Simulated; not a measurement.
# Ag2IBr (model structure): what the settings do to the optical spectrum

How far do the settings move the optical read-outs of Ag2IBr (model structure)? The structure is a model built here, which may or may not match a known phase. It was built so: 1 of the 2 Br atoms of the cell replaced by I in the P2_1/m structure of AgBr.

Calculated with an electronic-structure code; DFT, PBE, plane-wave PAW, default files, scalar-relativistic, independent-particle optical response without local fields.

## 1. The starting structure

The structure is monoclinic, space group Pm (No. 6). The conventional cell has a = 4.245 Å, b = 4.289 Å, c = 6.034 Å, α = 90.00°, β = 91.15°, γ = 90.00°. I has 6 Ag at 2.98 to 3.06 Å nearest. Nearest to Ag lie 4 I at 2.98 to 3.06 Å and 2 Br at 3.01 to 3.05 Å. Nearest to Ag lie 4 Br at 2.98 to 3.06 Å and 2 I at 3.01 to 3.05 Å. Br has 6 Ag at 2.98 to 3.06 Å nearest. 1 of the 2 Br atoms of the cell replaced by I in the P2_1/m structure of AgBr. Farther neighbours and most contacts between anions are not listed.

## 2. Relaxation

Spectra hang on bond lengths, so the cell is first brought to its minimum.

This step: DFT, PBE, plane-wave PAW, default files, scalar-relativistic, relaxation.

Input file input.yaml:

```yaml
crystal:
  lattice:
    - [4.24483432, 0.0, 0.0]
    - [0.0, 4.28875716, 0.0]
    - [-0.12094316, 0.0, 6.03318861]
  atoms:
    - { symbol: I, position: [0.723132, 0.75, 0.255405] }
    - { symbol: Ag, position: [0.208525, 0.25, 0.239883] }
    - { symbol: Ag, position: [0.791475, 0.75, 0.760117] }
    - { symbol: Br, position: [0.276868, 0.25, 0.744595] }
kpoints:
  mp_grid: { grid: [5, 5, 4] }
scf:
  occupations: { method: fermi_dirac, width: 0.05 }
hamiltonian:
  xc: pbe
  pseudopotentials: { kind: paw }
output:
  forces: true
  stress: true
relax:
  f_tol: 0.02
  max_steps: 50
  cell: {}
```

Launch:

```sh
dft run input.yaml --threads 4 --pin off --max-ram 8192MiB --backend cpu --events-out ev --progress --plain --runs-dir out
```

Numbers of over 12 decimals in the logs are rounded to 6 here.

What it wrote:

```text
Engine: dft, aarch64-unknown-linux-gnu
Pseudopotentials: kind: paw
Pseudopotential: I, paw, valence charge 17, recommended cutoff 420 eV (normal), I.paw
Pseudopotential: Ag, paw, valence charge 19, recommended cutoff 420 eV (normal), Ag.paw
Pseudopotential: Br, paw, valence charge 7, recommended cutoff 420 eV (normal), Br.paw
Functional definition: PBE
  parameter kappa = 0.804
[...]
cell:  # Å, volume = 108.6467 Å³
    - [4.276456, -9.632413427457175e-18, 0.043381]
    - [-9.732083502162955e-18, 4.278964, 1.5026354075459164e-17]
    - [-0.060187, 2.1412696910548014e-17, 5.936754]
  atoms:
    - { symbol: I, position: [0.748992, 0.750000, 0.250005] }
    - { symbol: Ag, position: [0.249101, 0.25, 0.249998] }
    - { symbol: Ag, position: [0.752161, 0.750000, 0.750001] }
    - { symbol: Br, position: [0.249747, 0.25, 0.749996] }
[key lines of the parts left out:]
SCF converged after 6 iterations
Free energy (F): -25478.167415 eV
Fermi energy:    8.621286 eV
P = ⅓ Tr σ = 0.0012 GPa (0.012 kbar)
```

Run time: 15 s. Hardware: 4 threads of Arm Neoverse V2, shared host; peak memory 0.47 GiB; 58 s of CPU time.

The steps of the relaxation:

```tsv
step	energy less that of the first step (eV)	largest force component (eV/Å)	pressure (GPa)	volume (Å³)
1	0.0000	0.0966	-0.46	109.83
2	-0.0157	0.0713	-0.02	108.78
3	-0.0217	0.0089	-0.05	108.76
4	-0.0223	0.0022	0.03	108.55
5	-0.0224	0.0011	0.00	108.65
6*	-0.0221	0.0011	0.00	108.65
```

Relaxation steps marked * repeat the geometry before them on a plane-wave basis chosen anew for their cell, so energy and pressure can jump there.

Forces are held to the 2 operations that the run works with; a distortion that breaks them can't arise in this run.

```tsv
cell as run	before	after	change
a (Å)	4.245	4.277	+0.8 %
b (Å)	4.289	4.279	-0.2 %
c (Å)	6.034	5.937	-1.6 %
β (°)	91.15	90.00	-1.3 %
volume (Å³/atom)	27.46	27.16	-1.1 %
```

The atoms that moved most (Å, as changes of fractional coordinates times the final cell):

```tsv
atom	dx	dy	dz	length
Ag2	0.173	0.000	0.062	0.184
Ag3	-0.168	0.000	-0.062	0.179
Br4	-0.116	0.000	0.031	0.120
I1	0.111	0.000	-0.031	0.115
```

The relaxation ends with a largest force component of 0.0011 eV/Å and a pressure of 0.00 GPa.

## 3. Spectrum

With the density converged, the vertical transitions are summed over the zone.

This step: DFT, PBE, plane-wave PAW, default files, scalar-relativistic, independent-particle optical response without local fields.

Input file input.yaml:

```yaml
crystal:
  lattice:
    - [4.2764558239, 0.0, 0.0433805335]
    - [0.0, 4.2789642633, 0.0]
    - [-0.0601873055, 0.0, 5.9367543962]
  atoms:
    - { symbol: I, position: [0.7489915793, 0.75, 0.2500052593] }
    - { symbol: Ag, position: [0.2491011036, 0.25, 0.2499978323] }
    - { symbol: Ag, position: [0.752160786, 0.75, 0.7500008509] }
    - { symbol: Br, position: [0.2497465311, 0.25, 0.7499960576] }
kpoints:
  mp_grid: { grid: [5, 5, 4] }
scf:
  occupations: { method: fixed }
hamiltonian:
  xc: pbe
  pseudopotentials: { kind: paw }
output:
  optics:
    e_range: [0, 22]
    de: 0.05
    sigma: 0.1
    nscf_kmesh: { grid: [8, 8, 6] }
    bands: { spectra_wanted_up_to: 22 }
```

What it wrote:

```text
[...]
Crystal: 4 atoms, lattice volume = 108.647 Å³
Basis set: ecut = 420 eV, 2119 PW (Γ)
Bands: 38, of which v1, the nominal top of the filled ones, is band 31 counted from 1 (30 counted from 0)
[...]
k-points: 33 of 100 (time reversal used)
[...]
SCF 1 converged in 10 iterations: F = -25478.167464 eV  dr2 = 8.62e-12
[...]
SCF converged after 10 iterations
Free energy (F): -25478.167464 eV
[...]
Fermi energy:    8.196589 eV
[...]
(head of the table of spectra)
# eps_inf(xx yy zz) = 6.907362 6.909159 7.039263
# eps_inf_bands = all
# eps_inf_summed_bands(xx yy zz) = 6.825111 6.826915 6.956445
# eps_inf_completed(xx yy zz) = 6.907362 6.909159 7.039263
# k_sum = mesh_cells
# eps2_relative_error = 0.0005
# eps_inf_relative_error = 0.0037
# f_sum_n_eff(xx yy zz) = 39.359334 39.359648 39.257874 of n_electrons = 62.000000
# f_sum_n_eff_momentum_only(xx yy zz) = 23.496443 23.496532 23.505608
# n_bands = 91
# n_bands_set_by = photon_energy
# valid_up_to_ev = 32.209464
# evaluated_top_ev = 125.950000
# all_electron_strengths = true
# band_completion = completed
# lanczos_steps = 7
# wanted_up_to_ev = 22.000000
# change_inside_cells = 0.0005 (estimated)
```

Run time: 3.2 min. Hardware: 4 threads; peak memory 3.1 GiB.

Numbers from this step:

- electronic dielectric constant ε∞, mean over x, y and z (by symmetry where fewer were run): 6.952
- absorption onset, first axis (α over 10⁴ cm⁻¹, or the direct gap if that lies higher): 2.279 eV
- main peak of Im epsilon, first axis: 4.102 eV
- photocurrent from vertical transitions in a film 500 nm thick on a perfect mirror (two passes), AM1.5G, no front reflection, all carriers collected: 8.934 mA/cm²
- least direct gap on the mesh: 2.272 eV
- bands summed: 91
- spectra valid up to: 32.21 eV
- program's estimate of the k-sum error in Im epsilon: 0.05 %
- electrons in the f-sum: 39.36

The Im ε has structure finer than the step of the table below, so its rows give means over 1 eV, whole bins alone (the curve runs from 0 to 22 eV). Peaks (eV: height): E ∥ x or y 4.1: 17.0; E ∥ z 4.0: 17.3.

Table of Im ε by photon energy; means over each step:

```tsv
photon energy (eV)	E ∥ x or y	E ∥ z
1	0	0
2	0.154	0.114
3	2.70	2.78
4	13.5	13.8
5	6.06	6.68
6	4.28	3.94
7	4.15	4.27
8	4.37	4.75
9	3.60	3.70
10	3.30	3.11
11	2.10	2.07
12	1.20	1.19
13	0.957	0.938
14	1.03	0.990
15	1.04	1.03
16	1.02	1.00
17	1.01	0.923
18	0.922	0.905
19	0.674	0.677
20	0.585	0.606
21	0.518	0.517
```

## 4. Sum at the mesh points, 7×7×6

How good is the plain sum over mesh points?

input.yaml, as its differences from that of step 3:

```diff
@@ -22,3 +22,4 @@
     sigma: 0.1
-    nscf_kmesh: { grid: [8, 8, 6] }
+    nscf_kmesh: { grid: [7, 7, 6] }
+    kdotp_interpolation: "off"
     bands: { spectra_wanted_up_to: 22 }
```

What it wrote:

```text
[...]
Crystal: 4 atoms, lattice volume = 108.647 Å³
Basis set: ecut = 420 eV, 2119 PW (Γ)
Bands: 38, of which v1, the nominal top of the filled ones, is band 31 counted from 1 (30 counted from 0)
[...]
k-points: 33 of 100 (time reversal used)
[...]
SCF 1 converged in 10 iterations: F = -25478.167464 eV  dr2 = 8.62e-12
[...]
SCF converged after 10 iterations
Free energy (F): -25478.167464 eV
[...]
Fermi energy:    8.196589 eV
[...]
(head of the table of spectra)
# eps_inf(xx yy zz) = 6.957679 6.959282 7.039204
# eps_inf_bands = all
# eps_inf_summed_bands(xx yy zz) = 6.875408 6.877008 6.956221
# eps_inf_completed(xx yy zz) = 6.957679 6.959282 7.039204
# k_sum = mesh_points (output.optics.kdotp_interpolation: off)
# eps_inf_relative_error = 0.0041
# f_sum_n_eff(xx yy zz) = 39.372193 39.372254 39.232867 of n_electrons = 62.000000
# f_sum_n_eff_momentum_only(xx yy zz) = 23.508745 23.508790 23.496604
# n_bands = 91
# n_bands_set_by = photon_energy
# valid_up_to_ev = 32.496353
# evaluated_top_ev = 125.650000
# all_electron_strengths = true
# band_completion = completed
# lanczos_steps = 7
# wanted_up_to_ev = 22.000000
```

It took 43 s on 4 threads; peak memory 1.2 GiB.

Numbers from this step:

| Quantity | Value |
| --- | --- |
| electronic dielectric constant ε∞, mean over x, y and z (by symmetry where fewer were run) | 6.985 |
| spectra valid up to | 32.50 eV |
| electrons in the f-sum | 39.37 |

The sum runs over mesh points 0.21 Å⁻¹ apart with no interpolation, so peaks are partly noise of the mesh and static values carry its error.

The Im ε, E ∥ x or y has structure finer than the step of the table below, so its rows give means over 0.5 eV, whole bins alone (the curve runs from 0 to 22 eV). Peaks (eV: height): base run 4.10: 17.0; sum at the mesh points, 7×7×6 3.70: 16.9, 4.25: 20.5.

The runs together, line E ∥ x or y. The Im ε, E ∥ x or y by photon energy; means over each step:

```tsv
photon energy (eV)	base run	sum at the mesh points, 7×7×6
1.5	0	0
2.0	0.0159	0.154
2.5	0.797	0.701
3.0	2.12	2.75
3.5	7.71	8.41
4.0	15.8	15.1
4.5	10.2	9.85
5.0	5.60	5.18
5.5	4.94	4.94
6.0	4.26	5.00
6.5	3.95	3.76
7.0	4.10	3.97
7.5	4.42	4.33
8.0	4.32	4.42
8.5	4.27	4.26
9.0	3.45	3.25
9.5	3.32	3.60
10.0	3.48	3.46
10.5	2.76	2.65
11.0	2.11	2.14
11.5	1.58	1.59
12.0	1.16	1.14
12.5	0.946	0.949
13.0	0.959	0.977
13.5	1.00	0.938
14.0	1.03	0.969
14.5	1.05	1.14
15.0	1.03	1.06
15.5	1.01	0.983
16.0	0.994	1.01
16.5	1.11	1.10
17.0	0.973	0.955
17.5	0.964	0.927
18.0	0.957	1.02
18.5	0.785	0.776
19.0	0.663	0.658
19.5	0.607	0.592
20.0	0.568	0.553
20.5	0.582	0.620
21.0	0.506	0.520
21.5	0.499	0.479
```

ε∞ goes from 6.95 to 6.99 and the least direct gap stays at 2.27 eV, in 22 % of the base run's time.

## 5. Norm-conserving files

Against step 3, at the same geometry, the potentials and the cutoff change.

Another family of potentials for the same physics.

This step: DFT, PBE, plane waves, norm-conserving files, scalar-relativistic, independent-particle optical response without local fields.

input.yaml, as its differences from that of step 4:

```diff
@@ -16,3 +16,3 @@
   xc: pbe
-  pseudopotentials: { kind: paw }
+  pseudopotentials: { kind: nc }
 output:
@@ -22,4 +22,3 @@
     sigma: 0.1
-    nscf_kmesh: { grid: [7, 7, 6] }
-    kdotp_interpolation: "off"
+    nscf_kmesh: { grid: [8, 8, 6] }
     bands: { spectra_wanted_up_to: 22 }
```

The cutoff isn't typed and follows the default for these files.

What it wrote:

```text
[...]
Crystal: 4 atoms, lattice volume = 108.647 Å³
Basis set: ecut = 960 eV, 7345 PW (Γ)
Bands: 32, of which v1, the nominal top of the filled ones, is band 26 counted from 1 (25 counted from 0)
[...]
k-points: 33 of 100 (time reversal used)
[...]
SCF 1 converged in 8 iterations: F = -9315.797480 eV  dr2 = 4.51e-8
[...]
SCF converged after 8 iterations
Free energy (F): -9315.797480 eV
[...]
Fermi energy:    7.487288 eV
[...]
(head of the table of spectra)
# eps_inf(xx yy zz) = 6.910533 6.912344 7.041717
# eps_inf_bands = all
# eps_inf_summed_bands(xx yy zz) = 6.833145 6.834946 6.963537
# eps_inf_completed(xx yy zz) = 6.910533 6.912344 7.041717
# k_sum = mesh_cells
# eps2_relative_error = 0.0009
# eps_inf_relative_error = 0.0037
# f_sum_n_eff(xx yy zz) = 32.346342 32.346785 32.275783 of n_electrons = 52.000000
# f_sum_n_eff_momentum_only(xx yy zz) = 32.827555 32.827659 32.725924
# n_bands = 87
# n_bands_set_by = photon_energy
# valid_up_to_ev = 33.271242
# evaluated_top_ev = 126.550000
# band_completion = completed
# lanczos_steps = 11
# wanted_up_to_ev = 22.000000
# change_inside_cells = 0.0005 (estimated)
```

The job ended after 6.3 min (4 threads; peak memory 4 GiB; 22 min of CPU time).

Read-outs, printed or worked out from the files:

```
electronic dielectric constant ε∞, mean over x, y and z (by symmetry where fewer were run)                                                          : 6.955
main peak of Im epsilon, first axis                                                                                                                 : 4.103 eV
photocurrent from vertical transitions in a film 500 nm thick on a perfect mirror (two passes), AM1.5G, no front reflection, all carriers collected : 8.927 mA/cm²
bands summed                                                                                                                                        : 87
spectra valid up to                                                                                                                                 : 33.27 eV
program's estimate of the k-sum error in Im epsilon                                                                                                 : 0.09 %
electrons in the f-sum                                                                                                                              : 32.35
```

The Im ε, E ∥ x or y has structure finer than the step of the table below, so its rows give means over 1 eV, whole bins alone (the curve runs from 0 to 22 eV). Peaks (eV: height): base run 4.1: 17.0; norm-conserving files 4.1: 17.0.

The runs together, line E ∥ x or y. The Im ε, E ∥ x or y by photon energy; means over each step:

```tsv
photon energy (eV)	base run	norm-conserving files
1	0	0
2	0.154	0.154
3	2.70	2.69
4	13.5	13.5
5	6.06	6.08
6	4.28	4.30
7	4.15	4.18
8	4.37	4.42
9	3.60	3.63
10	3.30	3.33
11	2.10	2.13
12	1.20	1.22
13	0.957	0.972
14	1.03	1.05
15	1.04	1.06
16	1.02	1.04
17	1.01	1.03
18	0.922	0.942
19	0.674	0.687
20	0.585	0.596
21	0.518	0.527
```

ε∞ stays at 6.95, the least direct gap stays at 2.27 eV, the onset stays at 2.28 eV and the main peak stays at 4.10 eV, at 2.0 times the base run's time.

## 6. All-electron LAPW

The same functional with all electrons and no frozen core.

This step: DFT, PBE, all-electron LAPW, scalar-relativistic, independent-particle optical response without local fields.

input.yaml, as its differences from that of step 5:

```diff
@@ -16,3 +16,3 @@
   xc: pbe
-  pseudopotentials: { kind: nc }
+  pseudopotentials: { kind: all_electron, lapw: {} }
 output:
```

What it wrote:

```text
[...]
Crystal: 4 atoms, lattice volume = 108.647 Å³
Basis set: ecut = 252.141385688363 eV, 1007 PW (Γ), exchange–correlation at level 2
Bands: 53, of which v1, the nominal top of the filled ones, is band 44 counted from 1 (43 counted from 0)
[...]
k-points: 33 of 100 (time reversal used)
[...]
SCF 1 converged in 15 iterations: F = -553880.612685 eV  dr2 = 1.72e-12
[...]
SCF converged after 15 iterations
Free energy (F): -553880.612685 eV
[...]
Fermi energy:    9.829269 eV
[...]
(head of the table of spectra)
# eps_inf(xx yy zz) = 6.859489 6.861240 6.968026
# eps_inf_bands = summed_not_served
# eps_inf_summed_bands(xx yy zz) = 6.859489 6.861240 6.968026
# eps_inf_relative_error = 0.0006
# f_sum_n_eff(xx yy zz) = 42.204359 42.214293 42.249813 of n_electrons = 88.000000
# n_bands = 110
# n_bands_set_by = photon_energy
# valid_up_to_ev = 34.736366
# evaluated_top_ev = 269.350000
```

Elapsed: 2.5 min, on 4 threads; peak memory 1.3 GiB.

This step gave:

| Property | Result |
| --- | --- |
| electronic dielectric constant ε∞, mean over x, y and z (by symmetry where fewer were run) | 6.896 |
| bands summed | 110 |
| spectra valid up to | 34.74 eV |
| electrons in the f-sum | 42.20 |

The sum runs over mesh points 0.18 Å⁻¹ apart with no interpolation, so peaks are partly noise of the mesh and static values carry its error.

The Im ε, E ∥ x or y has structure finer than the step of the table below, so its rows give means over 1 eV, whole bins alone (the curve runs from 0 to 22 eV). Peaks (eV: height): base run 4.1: 17.0; all-electron LAPW 4.0: 20.8, 8.4: 4.99.

The runs together, line E ∥ x or y. The Im ε, E ∥ x or y by photon energy; means over each step:

```tsv
photon energy (eV)	base run	all-electron LAPW
1	0	0
2	0.154	0.247
3	2.70	2.59
4	13.5	13.6
5	6.06	5.98
6	4.28	4.45
7	4.15	3.98
8	4.37	4.53
9	3.60	3.50
10	3.30	3.26
11	2.10	2.18
12	1.20	1.18
13	0.957	0.967
14	1.03	1.03
15	1.04	1.04
16	1.02	1.03
17	1.01	1.000
18	0.922	0.907
19	0.674	0.699
20	0.585	0.562
21	0.518	0.514
```

ε∞ goes from 6.95 to 6.90 and the least direct gap stays at 2.27 eV, in 77 % of the base run's time. This run lacks the estimate for the higher bands; the summed bands alone gave 6.87 in the other. Part of this change is the error of a sum at mesh points without interpolation, not the method.

## 7. Cost and result

Times are for 4 threads of Arm Neoverse V2, shared host. The series side by side:

```tsv
no.	run	electronic dielectric constant ε∞, mean over x, y and z (by symmetry where fewer were run)	least direct gap on the mesh (eV)	time	memory (GiB)
1	spectrum	6.952	2.272	3.2 min	3.1
2	sum at the mesh points, 7×7×6 (k not converged)	6.985	2.272	43 s	1.2
3	norm-conserving files	6.955	2.272	6.3 min	4.0
4	all-electron LAPW (k not converged)	6.896	2.272	2.5 min	1.3
```

## 8. Results

```yaml
electronic_dielectric_constant_eps_infinity_mean_over_x_y_and_z_by_symmetry_where_fewer_were_run_independent_particles: 6.95
absorption_onset_first_axis_alpha_over_1e4_cm_minus1_or_the_direct_gap_if_that_lies_higher: 2.28 eV
main_peak_of_im_epsilon_first_axis: 4.10 eV
photocurrent_from_vertical_transitions_in_a_film_500_nm_thick_on_a_perfect_mirror_two_passes_am1p5g_no_front_reflection_all_carriers_collected: 8.93 mA/cm²
```

What this shows: ε∞ changes by under 1 % in “sum at the mesh points, 7×7×6”, “all-electron LAPW, against the summed bands alone” and “norm-conserving files”. Absorption passes 10⁴ cm⁻¹ from the direct gap on, 2.27 eV, inside the visible range. Excitons and phonon-assisted transitions are missing, and so are local fields; PBE gaps are as a rule too small, which pulls the onset down and ε∞ up. In the base run ε includes the program's bounded estimate of what the bands above those summed add. Spin-orbit coupling is left out although heavy atoms are present.

[Logs are printed without paths, hosts, clocks, repeated set-up lines and the standing remarks that a program may print on its own settings, such as how far it seeks lower states.]

[Hosts, paths, dates, database ids (printed as entryN), source tags and the programs' standing remarks are cut or masked in the printed files.]
